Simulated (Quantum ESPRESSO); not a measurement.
# Collinear magnetic orders of CoTe2 (Mattagamite) with Quantum ESPRESSO

Aim: find out which collinear order of CoTe2 (Mattagamite) costs least.

Main program and level: Quantum ESPRESSO 7.5; PBE with U = 3.5 eV on Co d (ortho-atomic projectors); plane waves with GBRV 1.5 PBE potentials, no spin-orbit coupling.

The database entry behind the starting cell is an old determination (1938), so it need not match the best structure at ambient conditions.

## (1) The structure

Symmetry: Pnnm, No. 58, orthorhombic system. The conventional cell has a = 5.301 Å, b = 6.298 Å, c = 3.882 Å, α = 90.00°, β = 90.00°, γ = 90.00°. Nearest to Co lie 6 Te at 2.55 to 2.60 Å. Nearest to Te lie 3 Co at 2.55 to 2.60 Å and 1 Te at 2.92 Å. Farther neighbours and most contacts between anions are not listed.

The cell comes from the Crystallography Open Database.

## (2) Run 1, typed as ferro ++

The signs are those of the starting moments on the seeded atoms, the atoms that are given a moment.

Input file pw.in:

```
&CONTROL
  calculation = 'scf'
  prefix = 'pwscf'
  outdir = './tmp'
  pseudo_dir = './pseudo'
  disk_io = 'nowf'
  tprnfor = .true.
  tstress = .true.
/
&SYSTEM
  ibrav = 0
  celldm(1) = 8
  nat = 6
  ntyp = 2
  ecutwfc = 40
  ecutrho = 280
  nbnd = 42
  occupations = 'smearing'
  smearing = 'fd'
  degauss = 0.00734986
  nspin = 2
  starting_magnetization(1) = 0.1765
  starting_magnetization(2) = 0
/
&ELECTRONS
  conv_thr = 1.2d-08
  electron_maxstep = 150
  mixing_beta = 0.3
/
ATOMIC_SPECIES
Co     58.9332 co_pbe_v1.2.uspp.F.UPF
Te    127.6000 te_pbe_v1.uspp.F.UPF
CELL_PARAMETERS alat
   1.2521797733302    0.0000000000000    0.0000000000000
   0.0000000000000    1.4876868916116    0.0000000000000
   0.0000000000000    0.0000000000000    0.9169896019747
ATOMIC_POSITIONS crystal
Co      0.0000000000    0.0000000000    0.0000000000
Co      0.5000000000    0.5000000000    0.5000000000
Te      0.2200000000    0.3600000000    0.0000000000
Te      0.2800000000    0.8600000000    0.5000000000
Te      0.7800000000    0.6400000000    0.0000000000
Te      0.7200000000    0.1400000000    0.5000000000
K_POINTS automatic
4 4 6 0 0 0
HUBBARD {ortho-atomic}
U Co-3d 3.5000
```

On the command line:

```sh
$ OMP_NUM_THREADS=1 mpirun -n 4 pw.x -nk 4 -in pw.in > pw.out
```

What it wrote:

```text
Program PWSCF v.7.5 starts

     Message from routine setup:
     using ibrav=0 with symmetry is DISCOURAGED, use correct ibrav instead

     K-points division:     npool     =       4
     Subspace diagonalization in iterative solution of the eigenvalue problem:

     G-vector sticks info
     --------------------
     sticks:   dense  smooth     PW     G-vecs:    dense   smooth      PW
     Sum        2655    1519    453                69181    29823    4873

     Using Slab Decomposition

     bravais-lattice index     =            0
     lattice parameter (alat)  =       8.0000  a.u.
     unit-cell volume          =     874.6063 (a.u.)^3
     number of atoms/cell      =            6
     number of atomic types    =            2
     number of electrons       =        58.00
     number of Kohn-Sham states=           42
     kinetic-energy cutoff     =      40.0000  Ry
     charge density cutoff     =     280.0000  Ry
     scf convergence threshold =      1.2E-08
     mixing beta               =       0.3000
     number of iterations used =            8  plain     mixing
     Exchange-correlation= SLA  PW   PBE  PBE
                           (   1   4   3   4   0   0   0)
     Hubbard projectors: ortho-atomic
     Hubbard parameters of DFT+U (Dudarev formulation) in eV:
     U(Co-3d) =  3.5000

     Internal variables: lda_plus_u =T, lda_plus_u_kind = 0

     Internal variables: orbital_resolved =F, hub_pot_fix =F, apply_U = F

     celldm(1)=   8.000000  celldm(2)=   0.000000  celldm(3)=   0.000000
     celldm(4)=   0.000000  celldm(5)=   0.000000  celldm(6)=   0.000000

     crystal axes: (cart. coord. in units of alat)
               a(1) = (   1.252180   0.000000   0.000000 )
               a(2) = (   0.000000   1.487687   0.000000 )
               a(3) = (   0.000000   0.000000   0.916990 )

     reciprocal axes: (cart. coord. in units 2 pi/alat)
               b(1) = (  0.798607  0.000000  0.000000 )
               b(2) = (  0.000000  0.672184  0.000000 )
               b(3) = (  0.000000  0.000000  1.090525 )

     PseudoPot. # 1 for Co read from file:
     co_pbe_v1.2.uspp.F.UPF
     Pseudo is Ultrasoft + core correction, Zval = 17.0
     Generated by new atomic code, or converted to UPF format
     Using radial grid of  863 points,  6 beta functions with:
                l(1) =   0
                l(2) =   0
                l(3) =   1
                l(4) =   1
                l(5) =   2
                l(6) =   2
     Q(r) pseudized with  8 coefficients,  rinner =    1.200   1.200   1.200
                                                       1.200   1.200

     PseudoPot. # 2 for Te read from file:
     te_pbe_v1.uspp.F.UPF
     Pseudo is Ultrasoft + core correction, Zval =  6.0
     Generated by new atomic code, or converted to UPF format
     Using radial grid of  891 points,  5 beta functions with:
                l(1) =   0
                l(2) =   0
                l(3) =   1
                l(4) =   1
                l(5) =   2
     Q(r) pseudized with  6 coefficients,  rinner =    1.800   1.800   1.800
                                                       1.800   1.800

     atomic species   valence    mass     pseudopotential
     Co               17.00    58.93320     Co( 1.00)
     Te                6.00   127.60000     Te( 1.00)

     Starting magnetic structure
     atomic species   magnetization
     Co              0.176
     Te              0.000

      8 Sym. Ops., with inversion, found ( 4 have fractional translation)

   Cartesian axes

     site n.     atom                  positions (alat units)
         1        Co     tau(   1) = (   0.0000000   0.0000000   0.0000000  )
         2        Co     tau(   2) = (   0.6260899   0.7438434   0.4584948  )
         3        Te     tau(   3) = (   0.2754796   0.5355673   0.0000000  )
         4        Te     tau(   4) = (   0.3506103   1.2794107   0.4584948  )
         5        Te     tau(   5) = (   0.9767002   0.9521196   0.0000000  )
         6        Te     tau(   6) = (   0.9015694   0.2082762   0.4584948  )

     number of k points=    36  Fermi-Dirac smearing, width (Ry)=  0.0073
                       cart. coord. in units 2pi/alat
        k(    1) = (   0.0000000   0.0000000   0.0000000), wk =   0.0104167
        k(    2) = (   0.0000000   0.0000000   0.1817542), wk =   0.0208333
        k(    3) = (   0.0000000   0.0000000   0.3635083), wk =   0.0208333
        k(    4) = (   0.0000000   0.0000000  -0.5452625), wk =   0.0104167
        k(    5) = (   0.0000000   0.1680461   0.0000000), wk =   0.0208333
        [... 31 further k-points ...]

     Dense  grid:    69181 G-vectors     FFT dimensions: (  54,  64,  40)

     Smooth grid:    29823 G-vectors     FFT dimensions: (  48,  48,  30)

     Check: negative core charge=   -0.000006
     Generating pointlists ...
     new r_m :   0.2484 (alat units)  1.9875 (a.u.) for type    1
     new r_m :   0.2484 (alat units)  1.9875 (a.u.) for type    2

     Initial potential from superposition of free atoms

     starting charge      55.9991, renormalised to      58.0000

     STARTING HUBBARD OCCUPATIONS:

     =================== HUBBARD OCCUPATIONS ===================
     ------------------------ ATOM    1 ------------------------
     Tr[ns(  1)] (up, down, total) =   5.00000  2.00000  7.00000
     Atomic magnetic moment for atom   1 =   3.00000
     [... lines left out ...]
     ------------------------ ATOM    2 ------------------------
     Tr[ns(  2)] (up, down, total) =   5.00000  2.00000  7.00000
     Atomic magnetic moment for atom   2 =   3.00000
     [... lines left out ...]
     Number of occupied Hubbard levels =   14.0000

     Atomic wfc used for Hubbard projectors are orthogonalized

     Starting wfcs are   42 randomized atomic wfcs

     Self-consistent Calculation

     iteration #  1     ecut=    40.00 Ry     beta= 0.30
     Davidson diagonalization with overlap
     ethr =  1.00E-02,  avg # of iterations =  5.1

     =================== HUBBARD OCCUPATIONS ===================
     ------------------------ ATOM    1 ------------------------
     Tr[ns(  1)] (up, down, total) =   4.40214  0.61563  5.01776
     Atomic magnetic moment for atom   1 =   3.78651
     [... lines left out ...]
     ------------------------ ATOM    2 ------------------------
     Tr[ns(  2)] (up, down, total) =   4.40214  0.61563  5.01776
     Atomic magnetic moment for atom   2 =   3.78651
     [... lines left out ...]
     Number of occupied Hubbard levels =   10.0355

     total energy              =    -697.34828222 Ry
     estimated scf accuracy    <      14.82566158 Ry

     total magnetization       =     7.93 Bohr mag/cell
     absolute magnetization    =     7.99 Bohr mag/cell

     iteration #  2     ecut=    40.00 Ry     beta= 0.30
     Davidson diagonalization with overlap
     ethr =  1.00E-02,  avg # of iterations =  3.0

     total energy              =    -701.27626129 Ry
     estimated scf accuracy    <      23.51997216 Ry

     total magnetization       =     0.46 Bohr mag/cell
     absolute magnetization    =     0.48 Bohr mag/cell

     iteration #  3     ecut=    40.00 Ry     beta= 0.30
     Davidson diagonalization with overlap
     ethr =  1.00E-02,  avg # of iterations =  2.0

     total energy              =    -702.49372267 Ry
     estimated scf accuracy    <       1.85976821 Ry

     total magnetization       =     2.27 Bohr mag/cell
     absolute magnetization    =     3.15 Bohr mag/cell

     [... further iterations left out ...]

     iteration # 22     ecut=    40.00 Ry     beta= 0.30
     Davidson diagonalization with overlap
     ethr =  6.28E-10,  avg # of iterations =  1.9

     total energy              =    -702.72280742 Ry
     estimated scf accuracy    <       0.00000011 Ry

     total magnetization       =     2.01 Bohr mag/cell
     absolute magnetization    =     3.26 Bohr mag/cell

     iteration # 23     ecut=    40.00 Ry     beta= 0.30
     Davidson diagonalization with overlap
     ethr =  1.84E-10,  avg # of iterations =  1.1

     total energy              =    -702.72280744 Ry
     estimated scf accuracy    <       0.00000006 Ry

     total magnetization       =     2.01 Bohr mag/cell
     absolute magnetization    =     3.26 Bohr mag/cell

     iteration # 24     ecut=    40.00 Ry     beta= 0.30
     Davidson diagonalization with overlap
     ethr =  1.07E-10,  avg # of iterations =  2.0

     total energy              =    -702.72280754 Ry
     estimated scf accuracy    <       0.00000001 Ry

     total magnetization       =     2.01 Bohr mag/cell
     absolute magnetization    =     3.26 Bohr mag/cell

     iteration # 25     ecut=    40.00 Ry     beta= 0.30
     Davidson diagonalization with overlap
     ethr =  2.22E-11,  avg # of iterations =  2.0

     Magnetic moment per site  (integrated on atomic sphere of radius R)
     atom   1 (R=0.248)  charge= 15.7869  magn=  1.2824
     atom   2 (R=0.248)  charge= 15.7869  magn=  1.2824
     atom   3 (R=0.248)  charge=  2.7227  magn= -0.0665
     atom   4 (R=0.248)  charge=  2.7227  magn= -0.0665
     atom   5 (R=0.248)  charge=  2.7227  magn= -0.0665
     atom   6 (R=0.248)  charge=  2.7227  magn= -0.0665

     End of self-consistent calculation

     =================== HUBBARD OCCUPATIONS ===================
     ------------------------ ATOM    1 ------------------------
     Tr[ns(  1)] (up, down, total) =   4.60963  3.32586  7.93550
     Atomic magnetic moment for atom   1 =   1.28377
     [... lines left out ...]
     ------------------------ ATOM    2 ------------------------
     Tr[ns(  2)] (up, down, total) =   4.60963  3.32586  7.93550
     Atomic magnetic moment for atom   2 =   1.28377
     [... lines left out ...]
     Number of occupied Hubbard levels =   15.8710

     [... lines left out ...]
     the Fermi energy is    10.4767 ev

!    total energy              =    -702.72280754 Ry
     estimated scf accuracy    <          5.4E-09 Ry
     smearing contrib. (-TS)   =      -0.00441221 Ry
     internal energy E=F+TS    =    -702.71839533 Ry

     The total energy is F=E-TS. E is the sum of the following terms:
     one-electron contribution =    -538.17691563 Ry
     hartree contribution      =     296.77013899 Ry
     xc contribution           =    -123.63372250 Ry
     ewald contribution        =    -337.92943714 Ry
     Hubbard energy            =       0.25154096 Ry

     total magnetization       =     2.01 Bohr mag/cell
     absolute magnetization    =     3.26 Bohr mag/cell

     convergence has been achieved in  25 iterations

     Forces acting on atoms (cartesian axes, Ry/au):

     atom    1 type  1   force =     0.00000000    0.00000000   -0.00000000
     atom    2 type  1   force =     0.00000000    0.00000000    0.00000000
     atom    3 type  2   force =    -0.00788986    0.01185356    0.00000000
     atom    4 type  2   force =     0.00788986    0.01185356   -0.00000000
     atom    5 type  2   force =     0.00788986   -0.01185356    0.00000000
     atom    6 type  2   force =    -0.00788986   -0.01185356    0.00000000

     Total force =     0.028479     Total SCF correction =     0.000012

     Computing stress (Cartesian axis) and pressure

          total   stress  (Ry/bohr**3)                   (kbar)     P=       65.55
   0.00035243   0.00000000   0.00000000           51.84        0.00        0.00
   0.00000000   0.00049596   0.00000000            0.00       72.96        0.00
   0.00000000   0.00000000   0.00048840            0.00        0.00       71.85

=------------------------------------------------------------------------------=
   JOB DONE.
=------------------------------------------------------------------------------=
```

The job ended after 2 min (4 MPI ranks of Arm Neoverse V2, shared host; peak memory 0.73 GiB).

Spin moment in the atom's sphere by atom:

| atom | spin moment in the atom's sphere (μB) |
| --- | --- |
| Co1 | 1.28 |
| Co2 | 1.28 |
| Te3 | -0.07 |
| Te4 | -0.07 |
| Te5 | -0.07 |
| Te6 | -0.07 |

This step gave:

* smearing term TS: 0.06003 eV
* pressure: 6.555 GPa
* magnetization: 2.011 μB
* absolute magnetization: 3.261 μB
* final state: ferromagnetic

Spin density in the ab plane at fractional z = 0.000, with atoms of Co and Te within 0.2 Å of it.

Values in e/Å³, 17 rows by 15 columns, each cell a mean:
```
1.7 0.4 0.1 0.0 0.0 0.0 0.0 0.0 0.0 0.0 0.0 0.0 0.0 0.1 1.6
0.2 0.0 0.0 0.0 0.0 0.0 0.0 0.0 0.0 0.0 0.0 0.0 0.0 0.1 0.4
0.0 0.0 0.0 0.0 0.0 0.0 0.0 0.0 0.0 0.0 0.0 0.0 0.0 0.0 0.0
0.0 0.0 0.0 0.0 0.0 0.0 0.0 0.0 0.0 0.0 0.0 0.0 0.0 0.0 0.0
0.0 0.0 0.0 0.0 0.0 0.0 0.0 0.0 0.0 0.0 0.0 0.0 0.0 0.0 0.0
0.0 0.0 0.0 0.0 0.0 0.0 0.0 0.0 0.0 0.0 0.0 0.0 0.0 0.0 0.0
0.0 0.0 0.0 0.0 0.0 0.0 0.0 0.0 0.0 0.0 0.0 0.0 0.0 0.0 0.0
0.0 0.0 0.0 0.0 0.0 0.0 0.0 0.0 0.0 0.0 0.0 0.0 0.0 0.0 0.0
0.0 0.0 0.0 0.0 0.0 0.0 0.0 0.0 0.0 0.0 0.0 0.0 0.0 0.0 0.0
0.0 0.0 0.0 0.0 0.0 0.0 0.0 0.0 0.0 0.0 0.0 0.0 0.0 0.0 0.0
0.0 0.0 0.0 0.0 0.0 0.0 0.0 0.0 0.0 0.0 0.0 0.0 0.0 0.0 0.0
0.0 0.0 0.0 0.0 0.0 0.0 0.0 0.0 0.0 0.0 0.0 0.0 0.0 0.0 0.0
0.0 0.0 0.0 0.0 0.0 0.0 0.0 0.0 0.0 0.0 0.0 0.0 0.0 0.0 0.0
0.0 0.0 0.0 0.0 0.0 0.0 0.0 0.0 0.0 0.0 0.0 0.0 0.0 0.0 0.0
0.1 0.1 0.0 0.0 0.0 0.0 0.0 0.0 0.0 0.0 0.0 0.0 0.0 0.0 0.0
1.2 0.5 0.0 0.0 0.0 0.0 0.0 0.0 0.0 0.0 0.0 0.0 0.0 0.1 0.2
3.6 0.6 0.0 0.0 0.0 0.0 0.0 0.0 0.0 0.0 0.0 0.0 0.0 0.1 1.7
```
Columns run along a (5.3 Å), rows up along b (6.3 Å). Atoms in or near the plane, at fractional coordinates: Co at (0.00, 0.00), Te at (0.22, 0.36), Te at (0.78, 0.64).

Valence density in the ab plane at fractional z = 0.000, with atoms of Co and Te within 0.2 Å of it. It is the smooth field of the valence electrons, not physical close to the nuclei.

Ten steps, logarithmic in the rise over the least value, from '0' (0 e/Å³) to '9' (39 e/Å³), each cell a mean:
```
862000000000147
431000000000123
110000000001111
000000000011111
000000000111111
100000000110011
100000001110011
111110000111111
111111100011111
111011100000000
110001100000000
111001100000000
111111000000000
111110000000000
211100000000012
742000000000136
973100000000159
```
Columns run along a (5.3 Å), rows up along b (6.3 Å). Atoms in or near the plane, at fractional coordinates: Co at (0.00, 0.00), Te at (0.22, 0.36), Te at (0.78, 0.64).

[end of part 1 of 4]

[Logs and program files are shortened in this print: banners, set-up blocks, solver, clock and traceback lines can be left out without a mark of their own.]

[Logs are printed without paths, hosts, clocks, repeated set-up lines and the standing remarks that a program may print on its own settings, such as how far it seeks lower states.]

[Hosts, paths, dates, database ids (printed as entryN), source tags and the programs' standing remarks are cut or masked in the printed files.]

[Where a cell is said to come from a database of computed structures, the database is the Materials Project.]
